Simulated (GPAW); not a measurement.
Computed results, one entry a study.

## A GW chain in GPAW: BaO2 (Cmmm)

It takes space group Cmmm (No. 65, orthorhombic). The conventional cell has a = 3.875 Å, b = 7.921 Å, c = 3.664 Å, α = 90.00°, β = 90.00°, γ = 90.00°. Nearest to Ba lie 8 O at 2.77 Å. Nearest to O lie 1 O at 1.52 Å and 4 Ba at 2.77 Å. Farther neighbours and most contacts between anions are not listed.

```xyz
3
Lattice="1.9377 -3.9605 0.0000 1.9377 3.9605 0.0000 0.0000 0.0000 3.6637" Properties=species:S:1:pos:R:3 pbc="T T T"
Ba    0.0000    0.0000    0.0000
O     1.9377    0.7616    1.8319
O     1.9377   -0.7616    1.8319
```

```yaml
method: DFT, LDA, plane waves, PAW (and 1 further level or step)
program: GPAW 26.7.0
settings_of_one_run: cutoff 600 eV, GPAW PAW setups 1.2.1 data release, 4×4×4 k-mesh, nbands 101
cost: 3 runs, 1.9 min in all on 4 MPI ranks of Arm Neoverse V1, shared host (the runs of this entry)
notes: The cell and positions are those that the Materials Project relaxed with its own functionals (PBE, PBE+U or r2SCAN), kept fixed. Limits: no spin-orbit coupling. Bands and cutoff are finite, so the gap is not at the basis limit. The miss can reach some tenths of an eV and take either sign; the mesh is an error of its own. The 4×4×4 mesh is coarse for this cell, which bears on the long-range parts of exchange and screening.
lda_gap: 2.18 eV, indirect
g0w0_gap_on_the_mesh: 3.98 eV
gw_settings: 4×4×4 mesh, 91 bands, screening to 80 eV, Godby-Needs plasmon pole
known_limits: not at the basis limit; no spin-orbit coupling; coarse k mesh
```

G0W0 moves the gap on the mesh from 2.18 eV to 3.98 eV (+1.80 eV), with Z of 0.77 and 0.86 at the edges. Only 2 of the mesh's irreducible points were corrected, so a valley elsewhere could overtake.

[Paths, hosts, dates, memory and timing lines, banners, echoed tables and standing remarks are left out of the program output.]

[Logs are printed without paths, hosts, clocks, repeated set-up lines and the standing remarks that a program may print on its own settings, such as how far it seeks lower states.]

[Runs of the session that timed out or met a known fault of the program may be left out.]

[Hosts, paths, dates, database ids (printed as entryN), source tags and the programs' standing remarks are cut or masked in the printed files.]
